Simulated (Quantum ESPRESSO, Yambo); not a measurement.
BeTe (F-43m), treated twice.

The database entry behind the starting cell differs from later determinations by our own check (an axis about 1.5 % short against later determinations), so it need not match the best structure at ambient conditions.

Symmetry: F-43m, No. 216, cubic system. The conventional cell has a = 5.540 Å, b = 5.540 Å, c = 5.540 Å, α = 90.00°, β = 90.00°, γ = 90.00°. Be has 4 Te at 2.40 Å nearest. Nearest to Te lie 4 Be at 2.40 Å. Farther neighbours and most contacts between anions are not listed.

```cif
data_structure
_symmetry_space_group_name_H-M 'P 1'
_symmetry_Int_Tables_number 1
_cell_length_a 3.9174
_cell_length_b 3.9174
_cell_length_c 3.9174
_cell_angle_alpha 60.000
_cell_angle_beta 60.000
_cell_angle_gamma 60.000
_cell_volume 42.51
loop_
_atom_site_label
_atom_site_type_symbol
_atom_site_fract_x
_atom_site_fract_y
_atom_site_fract_z
_atom_site_occupancy
Be1 Be 0.00000 0.00000 0.00000 1
Te2 Te 0.25000 0.25000 0.25000 1
```

The cell and positions come from the Crystallography Open Database and are kept as given unless a step says otherwise. Spin-orbit coupling is left out unless a run names it.

The first (Yambo, G0W0 on PBE, norm-conserving files, 4×4×4 mesh, 218 bands, screening to 231.3 eV, Godby-Needs plasmon pole) moved the gap on the mesh from 1.86 eV to 2.72 eV.

What gap does the second give (Yambo, one-shot Hartree-Fock on PBE, norm-conserving files, 4×4×4 mesh, 218 bands, static)?

7.43 eV, that is +4.72 eV from the first. Without screening, exchange opens the gap far too much.

The 4×4×4 mesh is coarse for this cell, which bears on the long-range parts of exchange and screening.

The many-body steps are scalar-relativistic: spin-orbit coupling is not in them.

Measured cost of this study's runs, whether or not they are used above (BeTe, 2 atoms, cutoff 88 Ry), all on 4 MPI ranks of Arm Neoverse V1, shared host:

| program | run | level | k-mesh | bands | screening cutoff | frequencies | wall time |
| --- | --- | --- | --- | --- | --- | --- | --- |
| Quantum ESPRESSO's pw.x | SCF | PBE | 6×6×6 | – | – | – | 6.5 s |
| Quantum ESPRESSO's pw.x | states at fixed density | PBE | 4×4×4 | 515 | – | – | 83 s |

Each time is that of one step. Some steps read the files of earlier runs, which need not all be listed here.

[Paths, hosts, dates, memory and timing lines, banners, echoed tables and standing remarks are left out of the program output.]

[Logs are printed without paths, hosts, clocks, repeated set-up lines and the standing remarks that a program may print on its own settings, such as how far it seeks lower states.]

[Runs of the session that timed out or met a known fault of the program may be left out.]

[Hosts, paths, dates, database ids (printed as entryN), source tags and the programs' standing remarks are cut or masked in the printed files.]

[This study's Quantum ESPRESSO runs used version 7.5.]
